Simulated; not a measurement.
# The self-interstitial N_i (7-fold void) in Be3N2 (P6_3/mmc) at charge −2

One charge state (−2) of a self-interstitial in Be3N2 (P6_3/mmc), run in a cell of 120 host atoms with 1 N put in.

Method: plane-wave PAW DFT, PBEsol; relaxation and single points of a defect supercell at fixed charge in a uniform background.

## (1) Set-up

The cell holds 121 atoms: 72 Be and 49 N. Its edges and angles: a = 9.829 Å, b = 9.829 Å, c = 9.710 Å, α = 90.0°, β = 90.0°, γ = 120.0°. It derives from Be3N2 (space group P6_3/mmc). Nearest the centre at fractional (0.500, 0.667, 0.090): N121 at 0.00 Å, Be97 at 1.64 Å, Be91 at 1.64 Å, Be92 at 1.64 Å, Be33 at 1.64 Å, N51 at 1.86 Å, N110 at 1.86 Å, N109 at 1.86 Å. The cell carries charge −2.

Known beforehand: the electronic dielectric constant, (4.54, 4.54, 5.47), and the static one, (11.71, 11.71, 32.82), from a response run on this crystal (DFPT, PBEsol) at that run's own cell.

The cell's shortest repeat is 9.7 Å.

The total moment is held at 1 μB.

## (2) Geometry, PBEsol

Each atom starts 0.05 Å or so off its site in a random direction: a symmetric start keeps its symmetry, and would miss off-centre moves and Jahn–Teller distortions. Forces are taken at one point at (¼, ¼, ¼). The cell holds 2 electrons more than the neutral one, with a uniform background that keeps it neutral on the whole. The electron count is odd, so at least one spin is unpaired; this run locks the moment at 1 μB.

Contents of qm2_M1.relax/input.yaml:

```yaml
crystal:
  lattice:
    - [8.51188336, 4.91433815, 0.0]
    - [-8.51188336, 4.91433815, 0.0]
    - [0.0, 0.0, 9.71005664]
  atoms:
    - { symbol: Be, position: [0.0, 0.33333333, 0.07824696] }
    - { symbol: Be, position: [0.16666667, 0.16666667, 0.07824696] }
    - { symbol: Be, position: [0.33333333, 0.0, 0.07824696] }
    - { symbol: Be, position: [0.0, 0.16666667, 0.57824696] }
    - { symbol: Be, position: [0.16666667, 0.0, 0.57824696] }
    - { symbol: Be, position: [0.33333333, 0.33333333, 0.57824696] }
    - { symbol: Be, position: [0.0, 0.16666667, 0.92175304] }
    - { symbol: Be, position: [0.16666667, 0.0, 0.92175304] }
    - { symbol: Be, position: [0.33333333, 0.33333333, 0.92175304] }
    - { symbol: Be, position: [0.0, 0.33333333, 0.42175304] }
    - { symbol: Be, position: [0.16666667, 0.16666667, 0.42175304] }
    - { symbol: Be, position: [0.33333333, 0.0, 0.42175304] }
    - { symbol: Be, position: [0.0, 0.0, 0.25] }
    - { symbol: Be, position: [0.16666667, 0.33333333, 0.25] }
    - { symbol: Be, position: [0.33333333, 0.16666667, 0.25] }
    - { symbol: Be, position: [0.0, 0.0, 0.75] }
    - { symbol: Be, position: [0.16666667, 0.33333333, 0.75] }
    - { symbol: Be, position: [0.33333333, 0.16666667, 0.75] }
    - { symbol: "N", position: [0.0, 0.0, 0.0] }
    - { symbol: "N", position: [0.16666667, 0.33333333, 0.0] }
    - { symbol: "N", position: [0.33333333, 0.16666667, 0.0] }
    - { symbol: "N", position: [0.0, 0.0, 0.5] }
    - { symbol: "N", position: [0.16666667, 0.33333333, 0.5] }
    - { symbol: "N", position: [0.33333333, 0.16666667, 0.5] }
    - { symbol: "N", position: [0.0, 0.33333333, 0.25] }
    - { symbol: "N", position: [0.16666667, 0.16666667, 0.25] }
    - { symbol: "N", position: [0.33333333, 0.0, 0.25] }
    - { symbol: "N", position: [0.0, 0.16666667, 0.75] }
    - { symbol: "N", position: [0.16666667, 0.0, 0.75] }
    - { symbol: "N", position: [0.33333333, 0.33333333, 0.75] }
    - { symbol: Be, position: [0.0, 0.83333333, 0.07824696] }
    - { symbol: Be, position: [0.16666667, 0.66666667, 0.07824696] }
    - { symbol: Be, position: [0.33333333, 0.5, 0.07824696] }
    - { symbol: Be, position: [0.0, 0.66666667, 0.57824696] }
    - { symbol: Be, position: [0.16666667, 0.5, 0.57824696] }
    - { symbol: Be, position: [0.33333333, 0.83333333, 0.57824696] }
    - { symbol: Be, position: [0.0, 0.66666667, 0.92175304] }
    - { symbol: Be, position: [0.16666667, 0.5, 0.92175304] }
    - { symbol: Be, position: [0.33333333, 0.83333333, 0.92175304] }
    - { symbol: Be, position: [0.0, 0.83333333, 0.42175304] }
    - { symbol: Be, position: [0.16666667, 0.66666667, 0.42175304] }
    - { symbol: Be, position: [0.33333333, 0.5, 0.42175304] }
    - { symbol: Be, position: [0.0, 0.5, 0.25] }
    - { symbol: Be, position: [0.16666667, 0.83333333, 0.25] }
    - { symbol: Be, position: [0.33333333, 0.66666667, 0.25] }
    - { symbol: Be, position: [0.0, 0.5, 0.75] }
    - { symbol: Be, position: [0.16666667, 0.83333333, 0.75] }
    - { symbol: Be, position: [0.33333333, 0.66666667, 0.75] }
    - { symbol: "N", position: [0.0, 0.5, 0.0] }
    - { symbol: "N", position: [0.16666667, 0.83333333, 0.0] }
    - { symbol: "N", position: [0.33333333, 0.66666667, 0.0] }
    - { symbol: "N", position: [0.0, 0.5, 0.5] }
    - { symbol: "N", position: [0.16666667, 0.83333333, 0.5] }
    - { symbol: "N", position: [0.33333333, 0.66666667, 0.5] }
    - { symbol: "N", position: [0.0, 0.83333333, 0.25] }
    - { symbol: "N", position: [0.16666667, 0.66666667, 0.25] }
    - { symbol: "N", position: [0.33333333, 0.5, 0.25] }
    - { symbol: "N", position: [0.0, 0.66666667, 0.75] }
    - { symbol: "N", position: [0.16666667, 0.5, 0.75] }
    - { symbol: "N", position: [0.33333333, 0.83333333, 0.75] }
    - { symbol: Be, position: [0.5, 0.33333333, 0.07824696] }
    - { symbol: Be, position: [0.66666667, 0.16666667, 0.07824696] }
    - { symbol: Be, position: [0.83333333, 0.0, 0.07824696] }
    - { symbol: Be, position: [0.5, 0.16666667, 0.57824696] }
    - { symbol: Be, position: [0.66666667, 0.0, 0.57824696] }
    - { symbol: Be, position: [0.83333333, 0.33333333, 0.57824696] }
    - { symbol: Be, position: [0.5, 0.16666667, 0.92175304] }
    - { symbol: Be, position: [0.66666667, 0.0, 0.92175304] }
    - { symbol: Be, position: [0.83333333, 0.33333333, 0.92175304] }
    - { symbol: Be, position: [0.5, 0.33333333, 0.42175304] }
    - { symbol: Be, position: [0.66666667, 0.16666667, 0.42175304] }
    - { symbol: Be, position: [0.83333333, 0.0, 0.42175304] }
    - { symbol: Be, position: [0.5, 0.0, 0.25] }
    - { symbol: Be, position: [0.66666667, 0.33333333, 0.25] }
    - { symbol: Be, position: [0.83333333, 0.16666667, 0.25] }
    - { symbol: Be, position: [0.5, 0.0, 0.75] }
    - { symbol: Be, position: [0.66666667, 0.33333333, 0.75] }
    - { symbol: Be, position: [0.83333333, 0.16666667, 0.75] }
    - { symbol: "N", position: [0.5, 0.0, 0.0] }
    - { symbol: "N", position: [0.66666667, 0.33333333, 0.0] }
    - { symbol: "N", position: [0.83333333, 0.16666667, 0.0] }
    - { symbol: "N", position: [0.5, 0.0, 0.5] }
    - { symbol: "N", position: [0.66666667, 0.33333333, 0.5] }
    - { symbol: "N", position: [0.83333333, 0.16666667, 0.5] }
    - { symbol: "N", position: [0.5, 0.33333333, 0.25] }
    - { symbol: "N", position: [0.66666667, 0.16666667, 0.25] }
    - { symbol: "N", position: [0.83333333, 0.0, 0.25] }
    - { symbol: "N", position: [0.5, 0.16666667, 0.75] }
    - { symbol: "N", position: [0.66666667, 0.0, 0.75] }
    - { symbol: "N", position: [0.83333333, 0.33333333, 0.75] }
    - { symbol: Be, position: [0.5, 0.83333333, 0.07824696] }
    - { symbol: Be, position: [0.66666667, 0.66666667, 0.07824696] }
    - { symbol: Be, position: [0.83333333, 0.5, 0.07824696] }
    - { symbol: Be, position: [0.5, 0.66666667, 0.57824696] }
    - { symbol: Be, position: [0.66666667, 0.5, 0.57824696] }
    - { symbol: Be, position: [0.83333333, 0.83333333, 0.57824696] }
    - { symbol: Be, position: [0.5, 0.66666667, 0.92175304] }
    - { symbol: Be, position: [0.66666667, 0.5, 0.92175304] }
    - { symbol: Be, position: [0.83333333, 0.83333333, 0.92175304] }
    - { symbol: Be, position: [0.5, 0.83333333, 0.42175304] }
    - { symbol: Be, position: [0.66666667, 0.66666667, 0.42175304] }
    - { symbol: Be, position: [0.83333333, 0.5, 0.42175304] }
    - { symbol: Be, position: [0.5, 0.5, 0.25] }
    - { symbol: Be, position: [0.66666667, 0.83333333, 0.25] }
    - { symbol: Be, position: [0.83333333, 0.66666667, 0.25] }
    - { symbol: Be, position: [0.5, 0.5, 0.75] }
    - { symbol: Be, position: [0.66666667, 0.83333333, 0.75] }
    - { symbol: Be, position: [0.83333333, 0.66666667, 0.75] }
    - { symbol: "N", position: [0.5, 0.5, 0.0] }
    - { symbol: "N", position: [0.66666667, 0.83333333, 0.0] }
    - { symbol: "N", position: [0.83333333, 0.66666667, 0.0] }
    - { symbol: "N", position: [0.5, 0.5, 0.5] }
    - { symbol: "N", position: [0.66666667, 0.83333333, 0.5] }
    - { symbol: "N", position: [0.83333333, 0.66666667, 0.5] }
    - { symbol: "N", position: [0.5, 0.83333333, 0.25] }
    - { symbol: "N", position: [0.66666667, 0.66666667, 0.25] }
    - { symbol: "N", position: [0.83333333, 0.5, 0.25] }
    - { symbol: "N", position: [0.5, 0.66666667, 0.75] }
    - { symbol: "N", position: [0.66666667, 0.5, 0.75] }
    - { symbol: "N", position: [0.83333333, 0.83333333, 0.75] }
    - { symbol: "N", position: [0.5, 0.666667, 0.09025] }
  host:
    repeats: [2, 2, 1]
    atoms:
      - { symbol: Be, position: [0.0, 0.66666667, 0.07824696] }
      - { symbol: Be, position: [0.33333333, 0.33333333, 0.07824696] }
      # ... 28 more atoms of the perfect host
total_charge: -2
basis:
  ecutwfc: 420
  xc_grid: 2
hamiltonian:
  xc: pbesol
kpoints:
  mp_grid: { grid: [1, 1, 1], shift: [0.25, 0.25, 0.25] }
magnetization:
  spin_polarized: true
  initial_magnetization: 1
  spin_locking: { lock_magnetization: hard }
scf:
  occupations: { method: fixed }
  max_iter: 60
output:
  forces: true
  charged_corrections:
    epsilon: [4.54, 4.54, 5.47]
    static_epsilon: [11.71, 11.71, 32.82]
    defect_position: [0.5, 0.666667, 0.09025]
relax:
  f_tol: 0.02
  max_steps: 80
  random_displacement: { amplitude: 0.05, seed: 105 }
checkpoint:
  write: "../qm2_M1.relax.run"
  compress: false
  write_wavefunctions: true
  write_every: 100000
```

On the command line:

```sh
$ dft run input.yaml --threads 4 --pin off --max-ram 7536MiB --backend cpu --events-out ev --progress --plain --runs-dir out
```

Numbers of over 12 decimals in the logs are rounded to 6 here.

Output:

```text
[... repeated set-up lines and file paths are left out, and long positions are rounded to six places ...]
Engine: dft, aarch64-unknown-linux-gnu
Pseudopotentials: kind: paw
Pseudopotential: Be, paw, valence charge 2, recommended cutoff 420 eV (normal), Be.paw
Pseudopotential: N, paw, valence charge 5, recommended cutoff 420 eV (normal), N.paw
Functional definition: PBEsol
  exchange = pbesol_x
  correlation = pbesol_c
Crystal: 121 atoms, lattice volume = 812.349 Å³
Basis set: ecut = 420 eV, 15933 PW (Γ), exchange–correlation on 144×144×144 points (8 copies of the dense FFT grid, shifted against one another)
Bands: 317, of which v1, the nominal top of the filled ones, is band 196 counted from 1 (195 counted from 0)
Symmetry: 1 space group operations
k-points: 1
Non-local potential: Be, projectors of the file, l = 0: 2, l = 1: 2, l = 2: 1
Non-local potential: N, projectors of the file, l = 0: 2, l = 1: 2, l = 2: 1
PAW form: soft (Blöchl's): semilocal exchange-correlation on the pseudo side does not see the compensation charge
PAW frozen core: Be, regenerated for the run's functional, and the local potential with it (the file was generated under x = pbe(κ = 0.804, μ = 0.219515), c = pbe(β = 0.066725))
PAW frozen core: N, regenerated for the run's functional, and the local potential with it (the file was generated under x = pbe(κ = 0.804, μ = 0.219515), c = pbe(β = 0.066725))
PAW one-centre angular grid: Be, 110 points (default); XC on 64 Gauss nodes
PAW one-centre angular grid: N, 110 points (default); XC on 64 Gauss nodes
Initial density: superposition of atomic densities (chi_scale 0.1, normalization cell, long waves kept (reshape's long-wave potential 0.20 eV rms))
Starting moments: Σ|m| = 1 μB on 121 of 121 sites
Initial wavefunctions: pseudopotential atomic-orbital guess
Functional: x = pbesol(κ = 0.804, μ = 0.123457), c = pbesol(β = 0.046)
SCF iter   1: F=—  HF=-25186.776458 eV  |F-HF|=—  |Δ(HF+E_count)|=         —  Δρ=5.87e-2 (↑5.87e-2 ↓5.78e-2)  dr2=1.26e2  dr2_m=3.26e-1  M=1.000 μB ∫|m|=1.002 μB  β_m=0.30  ethr=3.10e-3  ⟨swp⟩=6.0  Hψ=2360  notcnv=0  defer=236
preconditioner: auto → Resta (q_TF=auto, 2.415 Å⁻¹)  ε∞=3.5  [insulator: Δε(μ)=0.084 eV  Ē_g=16.330 eV  n_scr=198 (ndim 8)  ℏωp=25.8 eV  f_vac=0.000  ε∞_Penn≈3.5]
spin=Collinear: Resta preconditioning applied to the charge; magnetization (m = ρ↑ − ρ↓) channel mixes plain (no charge-response kernel on spin).
SCF iter   2: F=—  HF=-25158.113037 eV  |F-HF|=—  |Δ(HF+E_count)|=    2.87e1  Δρ=3.08e-2 (↑3.04e-2 ↓3.08e-2)  dr2=3.39e1  dr2_m=1.89e-1  M=1.000 μB ∫|m|=1.014 μB  β_m=0.44  ethr=3.10e-3  ⟨swp⟩=2.5  Hψ=1055  notcnv=0  defer=232
SCF iter   3: F=—  HF=-25149.429563 eV  |F-HF|=—  |Δ(HF+E_count)|=    8.68e0  Δρ=1.32e-2 (↑1.31e-2 ↓1.32e-2)  dr2=3.71e0  dr2_m=5.16e-2  M=1.000 μB ∫|m|=1.067 μB  β_m=0.58  ethr=3.10e-3  ⟨swp⟩=2.0  Hψ=902  notcnv=0  defer=235
SCF iter   4: F=—  HF=-25149.126930 eV  |F-HF|=—  |Δ(HF+E_count)|=   3.03e-1  Δρ=7.92e-3 (↑6.18e-3 ↓7.92e-3)  dr2=2.44e0  dr2_m=1.71e-2  M=1.000 μB ∫|m|=1.150 μB  β_m=0.53  ethr=9.48e-4  ⟨swp⟩=3.0  Hψ=926  notcnv=0  defer=237
SCF iter   5: F=—  HF=-25148.884072 eV  |F-HF|=—  |Δ(HF+E_count)|=   2.43e-1  Δρ=2.56e-3 (↑2.21e-3 ↓2.56e-3)  dr2=2.96e-1  dr2_m=5.28e-3  M=1.000 μB ∫|m|=1.126 μB  β_m=0.49  ethr=6.23e-4  ⟨swp⟩=2.5  Hψ=998  notcnv=0  defer=239
SCF iter   6: F=—  HF=-25148.854878 eV  |F-HF|=—  |Δ(HF+E_count)|=   2.92e-2  Δρ=9.59e-4 (↑9.36e-4 ↓9.59e-4)  dr2=3.24e-2  dr2_m=1.07e-3  M=1.000 μB ∫|m|=1.141 μB  β_m=0.60  ethr=7.57e-5  ⟨swp⟩=2.5  Hψ=679  notcnv=0  defer=239
SCF iter   7: F=—  HF=-25148.856335 eV  |F-HF|=—  |Δ(HF+E_count)|=   1.46e-3  Δρ=6.14e-4 (↑3.55e-4 ↓6.14e-4)  dr2=3.94e-3  dr2_m=6.49e-4  M=1.000 μB ∫|m|=1.155 μB  β_m=0.72  ethr=8.29e-6  ⟨swp⟩=2.5  Hψ=734  notcnv=0  defer=239
SCF iter   8: F=—  HF=-25148.857383 eV  |F-HF|=—  |Δ(HF+E_count)|=   1.05e-3  Δρ=2.04e-4 (↑9.83e-5 ↓2.04e-4)  dr2=7.73e-4  dr2_m=7.96e-5  M=1.000 μB ∫|m|=1.164 μB  β_m=0.76  ethr=1.01e-6  ⟨swp⟩=2.5  Hψ=798  notcnv=0  defer=239
SCF iter   9: F=—  HF=-25148.857369 eV  |F-HF|=—  |Δ(HF+E_count)|=   1.41e-5  Δρ=1.20e-4 (↑4.11e-5 ↓1.20e-4)  dr2=8.36e-5  dr2_m=3.27e-5  M=1.000 μB ∫|m|=1.165 μB  β_m=0.78  ethr=1.98e-7  ⟨swp⟩=2.0  Hψ=907  notcnv=0  defer=239
SCF iter  10: F=—  HF=-25148.857383 eV  |F-HF|=—  |Δ(HF+E_count)|=   1.44e-5  Δρ=4.88e-5 (↑2.32e-5 ↓4.88e-5)  dr2=1.60e-5  dr2_m=6.28e-6  M=1.000 μB ∫|m|=1.166 μB  β_m=0.89  ethr=2.14e-8  ⟨swp⟩=2.5  Hψ=798  notcnv=0  defer=239
SCF iter  11: F=—  HF=-25148.857391 eV  |F-HF|=—  |Δ(HF+E_count)|=   7.58e-6  Δρ=3.12e-5 (↑1.52e-5 ↓3.12e-5)  dr2=1.02e-5  dr2_m=1.76e-6  M=1.000 μB ∫|m|=1.166 μB  β_m=0.80  ethr=2.56e-9  ⟨swp⟩=4.0  Hψ=1431  notcnv=0
SCF iter  12: F=—  HF=-25148.857391 eV  |F-HF|=—  |Δ(HF+E_count)|=   2.70e-7  Δρ=1.35e-5 (↑5.66e-6 ↓1.35e-5)  dr2=1.53e-6  dr2_m=3.74e-7  M=1.000 μB ∫|m|=1.166 μB  β_m=0.82  ethr=2.56e-9  ⟨swp⟩=4.0  Hψ=1429  notcnv=0
SCF iter  13: F=-25148.857391 eV  HF=-25148.857391 eV  |F-HF|=1.24e-7  |Δ(HF+E_count)|=   1.12e-7  Δρ=5.33e-6 (↑2.01e-6 ↓5.33e-6)  dr2=2.20e-7  dr2_m=6.49e-8  M=1.000 μB ∫|m|=1.166 μB  ethr=3.92e-10  ⟨swp⟩=3.0  Hψ=1232  notcnv=0
SCF 1 converged in 13 iterations: F = -25148.857391 eV  dr2 = 2.20e-7
[...]
relax step  11: F+E_penalty+E_count = -25159.99541282 eV  Δ(F+E_penalty+E_count) = -6.263e-7 eV  max|allowed force component| = 1.858e-1 eV/Å  Δτ_max = 0.0000 Å  (7 SCF iters, accepted)
relax step  12: F+E_penalty+E_count = -25159.99533991 eV  Δ(F+E_penalty+E_count) = +7.291e-5 eV  max|allowed force component| = 2.252e-1 eV/Å  Δτ_max = 0.0356 Å  (5 SCF iters, dr2 threshold 1.84e-5 eV, rejected (line search))
relax step  13: F+E_penalty+E_count = -25160.00349910 eV  Δ(F+E_penalty+E_count) = -8.086e-3 eV  max|allowed force component| = 5.038e-2 eV/Å  Δτ_max = 0.0177 Å  (7 SCF iters, accepted)
relax step  14: F+E_penalty+E_count = -25160.01108167 eV  Δ(F+E_penalty+E_count) = -7.583e-3 eV  max|allowed force component| = 8.919e-2 eV/Å  Δτ_max = 0.1000 Å  (7 SCF iters, accepted)
relax step  15: F+E_penalty+E_count = -25160.01198849 eV  Δ(F+E_penalty+E_count) = -9.068e-4 eV  max|allowed force component| = 7.356e-2 eV/Å  Δτ_max = 0.0452 Å  (6 SCF iters, dr2 threshold 5.85e-7 eV, accepted)
relax step  16: F+E_penalty+E_count = -25160.01270428 eV  Δ(F+E_penalty+E_count) = -7.158e-4 eV  max|allowed force component| = 2.488e-2 eV/Å  Δτ_max = 0.0153 Å  (5 SCF iters, dr2 threshold 3.68e-6 eV, accepted)
[...]
relax step  17: F+E_penalty+E_count = -25160.01285155 eV  Δ(F+E_penalty+E_count) = -1.473e-4 eV  max|allowed force component| = 4.834e-3 eV/Å  Δτ_max = 0.0044 Å  (5 SCF iters, accepted)
NSCF: frozen V_eff on 1 k-points
the band table was solved once a step of the walk had ended and its energy, with any forces and stress, was formed, with the checks that follow a solve (3222 applications of the Hamiltonian). They found nothing against the state; [...]
SCF converged after 5 iterations
Magnetization: 1.0000 μB (196.0000 up, 195.0000 down)
Absolute magnetization: 1.0727 μB (∫|ρ↑−ρ↓|, with the PAW one-centre terms)
Spin contamination: 0.0021 ħ² per cell (⟨S²⟩ above its minimum at these occupations)
Per-site moments (μB) at R_I (Å): [(0.000112105, 0.688246), (0.000115415, 0.688265), (0.000206096, 0.690316), [... 118 left out ...]
Free energy (F): -25160.012852 eV
Harris-Foulkes:  -25160.012852 eV  (|F-HF|=1.24e-8)
Internal energy: -25160.012852 eV  (E = F + TS)
E sigma→0 (E₀):  -25160.012852 eV
Fermi energy:    9.921991 (↑ 9.921991, ↓ 8.229113) eV
--- Per-component energies (eV) ---
  E_band       = 727.434858
  E_kinetic    = 8173.258137
  E_local      = -9967.381018  (includes V_loc(G=0)·N_el)
  E_nonlocal   = 2578.878881
  E_hartree    = 3179.652601
  E_xc         = -4425.858269
  E_vxc        = -5349.396341  (∫ρ·V_xc dr)
  E_paw        = -10149.159170  (= ΣΔE_a)
  E_vpaw       = -1067.233477  (= ΣTr[D̂ρ^β])
  E_aug_tail   = 0.004747  (compensation charges beyond the density's cutoff)
  E_ewald      = -14551.471858
  E_core_change = 2.063098  (= ΣΔE_core)
  E_smearing   = -0.000000  (= −TS)
  E_closure    = -0.000000  (closes the sum)
  E_deformation_potential = -37.642378  (in the stress; not in F)
  Σ components = -25160.012852   (vs F -25160.012852, Δ=0.00e0)
--- Forces (eV/Å), atoms counted from 1 ---
  atom   1  Be    -0.00014460    -0.00046347    -0.00039143
  atom   2  Be    -0.00027061     0.00009694     0.00006028
  [... 30 atoms left out ...]
  atom  33  Be     0.00066967    -0.00017079     0.00294306
  [... 11 atoms left out ...]
  atom  45  Be    -0.00060723     0.00022374     0.00019658
  [... 5 atoms left out ...]
  atom  51  N      0.00070547     0.00153014    -0.00113772
  [... 39 atoms left out ...]
  atom  91  Be     0.00274073     0.00103716    -0.00024601
  atom  92  Be    -0.00133263    -0.00001868    -0.00276537
  [... 4 atoms left out ...]
  atom  97  Be    -0.00072299     0.00034915    -0.00319629
  [... 11 atoms left out ...]
  atom 109  N      0.00099027     0.00079527    -0.00090471
  atom 110  N     -0.00047407     0.00140462    -0.00055280
  [... 4 atoms left out ...]
  atom 115  N     -0.00083567     0.00055907     0.00125891
  [... 5 atoms left out ...]
  atom 121  N      0.00003460    -0.00483325    -0.00108497
  max |Σ_I F_I| component: 6.42e-5 eV/Å
--- Charged-cell corrections in eV (Makov–Payne, q = -2.000 e, ε = [11.710, 11.710, 32.820]) ---
  F (periodic)     = -25160.012852  (uncorrected; the corrections below are reported, never added to it)
  E_corr1          = +0.497151  (monopole, q²α_M/2ε̄L, of the cell on which ε is isotropic)
  F Makov-Payne    = -25159.515700  (F + E_corr1; no measured alignment; for a localised charge, not one spread in a band: unchecked)
  no potential alignment in this run, which stands beside a crystal: run the host's input off dft write-host-input, and read the two finished runs by dft place-levels (neither reads a slab, a wire or a sheet, whose cell leaves a vacuum)
--- Band table (eV) ---
  k-point 0 ↑: bands = ["-8.3935", "-8.0816", "-7.9606", "-7.8764", [... 309 left out ...] "19.7113", "19.7152", "19.7513", "19.8103"]
  k-point 0 ↓: bands = ["-8.2490", "-7.9770", "-7.9590", "-7.8600", [... 309 left out ...] "19.7201", "19.7237", "19.7552", "19.8281"]
--- Relaxed structure (17 steps of the walk, 15 accepted, 0 SCFs on fresh bases) ---
  F+E_penalty+E_count = -25160.01285155 eV   max|allowed force component| = 4.834e-3 eV/Å
  atoms:
    - { symbol: Be, position: [-0.005619, 0.330532, 0.074827] }
    - { symbol: Be, position: [0.164336, 0.160684, 0.074826] }
    [... 30 atoms left out ...]
    - { symbol: Be, position: [0.399723, 0.566148, 0.085014] }
    [... 11 atoms left out ...]
    - { symbol: Be, position: [0.327973, 0.664991, 0.276028] }
    [... 5 atoms left out ...]
    - { symbol: N, position: [0.314657, 0.664253, -0.010112] }
    [... 39 atoms left out ...]
    - { symbol: Be, position: [0.472812, 0.824090, 0.095495] }
    - { symbol: Be, position: [0.658056, 0.639267, 0.095731] }
    [... 4 atoms left out ...]
    - { symbol: Be, position: [0.539387, 0.704541, 0.918327] }
    [... 11 atoms left out ...]
    - { symbol: N, position: [0.498072, 0.481242, -0.010393] }
    - { symbol: N, position: [0.712935, 0.879025, -0.064253] }
    [... 4 atoms left out ...]
    - { symbol: N, position: [0.487782, 0.835058, 0.266776] }
    [... 5 atoms left out ...]
    - { symbol: N, position: [0.576782, 0.743050, 0.081490] }
```

The job ended after 6.2 min (4 threads of Arm Neoverse V2, shared host; peak memory 3 GiB).

(Continued in part 2 of 2.)

[Logs are printed without paths, hosts, clocks, repeated set-up lines and the standing remarks that a program may print on its own settings, such as how far it seeks lower states.]

[Hosts, paths, dates, database ids (printed as entryN), source tags and the programs' standing remarks are cut or masked in the printed files.]

[A defect's name tells the site on which it was built; relaxed atoms can leave that site.]

[For some hosts the program warned that the k-mesh of the response run may be too coarse for force constants and the static dielectric constant; such warnings are not shown here.]
